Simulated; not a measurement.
## CaO (Lime, Fm-3m): heat capacity C_V against temperature, fitted and tested on a withheld row

System: CaO (Lime, Fm-3m), 1 Ca and 1 O in the cell. Cell as run: a = 3.329, b = 3.329, c = 3.329 Å, angles 60.0, 60.0, 60.0°, 2 atoms. From the study “CaO (Lime, Fm-3m): phonons and vibrational spectra”.

Method: DFT LDA, scalar-relativistic, plane waves, PAW. Settings shared by all rows: cutoff 420 eV, 8×8×8 k-mesh, 4×4×4 q-mesh, fixed occupations. Without the field, the optical modes at Γ form one degenerate level at 290 cm⁻¹. With the macroscopic field of the longitudinal modes the top of the zone-centre spectrum lies at 569 cm⁻¹, against 290 cm⁻¹ without it. These are harmonic frequencies at zero temperature: anharmonic shifts, linewidths and thermal expansion are left out.

Harmonic thermodynamic functions per atom, from the density of states. Interpolated from a 4×4×4 q mesh.

The table, with one value held back:

| temperature (K) | heat capacity C_V (J/mol-atom/K) |
| --- | --- |
| 0 | 0.00 |
| 50 | 1.36 |
| 100 | 7.58 |
| 200 | 17.05 |
| 300 | 20.83 |
| 400 | 22.48 |
| 500 | 23.32 |
| 600 | 23.80 |
| 700 | ? |
| 800 | 24.29 |
| 900 | 24.42 |
| 1000 | 24.52 |

Fit the rows given and predict the heat capacity C_V at temperature = 700 K.

**Law.** At high temperature the harmonic heat capacity approaches 3R as C_V = 3R (1 − Θ²/20T² + b/T⁴), a parabola in 1/T², with Θ the second-moment Debye temperature. Only rows above 0.85 × 3R are used. In symbols, C_V = c0 + c1 w + c2 w², w = 10⁴/T², with heat capacity C_V in J/mol-atom/K.

**Fit.** Least squares on 6 rows gives c0 = 24.9381, c1 = -42.3504 and c2 = 48.2716.

| temperature (K) | w | computed | fit | computed − fit |
| --- | --- | --- | --- | --- |
| 400 | 0.0625 | 22.48 | 22.480 | 0.000 |
| 500 | 0.04 | 23.32 | 23.321 | -0.001 |
| 600 | 0.027778 | 23.80 | 23.799 | 0.001 |
| 800 | 0.015625 | 24.29 | 24.288 | 0.002 |
| 900 | 0.012346 | 24.42 | 24.423 | -0.003 |
| 1000 | 0.01 | 24.52 | 24.519 | 0.001 |

The intercept, 24.94, stands against 3R = 24.94 J/(mol K). From the linear term, Θ = √(−20 × 10⁴ c1 / c0) = 583 K.

**Prediction.** At temperature = 700 K, w = 0.020408, so the law predicts 24.094 J/mol-atom/K. The computed value is 24.09 J/mol-atom/K, within one unit of its last digit of the prediction. The row lies between fitted rows, so this is an interpolation. The miss is of the size of the rounding of the printed values.

Measured cost: 60 s on 4 threads of Arm Neoverse N1, shared host (DFPT phonons, LDA, CaO, 2 atoms, k-mesh 8×8×8, cutoff 420 eV, q-mesh 4×4×4).

[Hosts, paths, dates, database ids (printed as entryN), source tags and the programs' standing remarks are cut or masked in the printed files.]
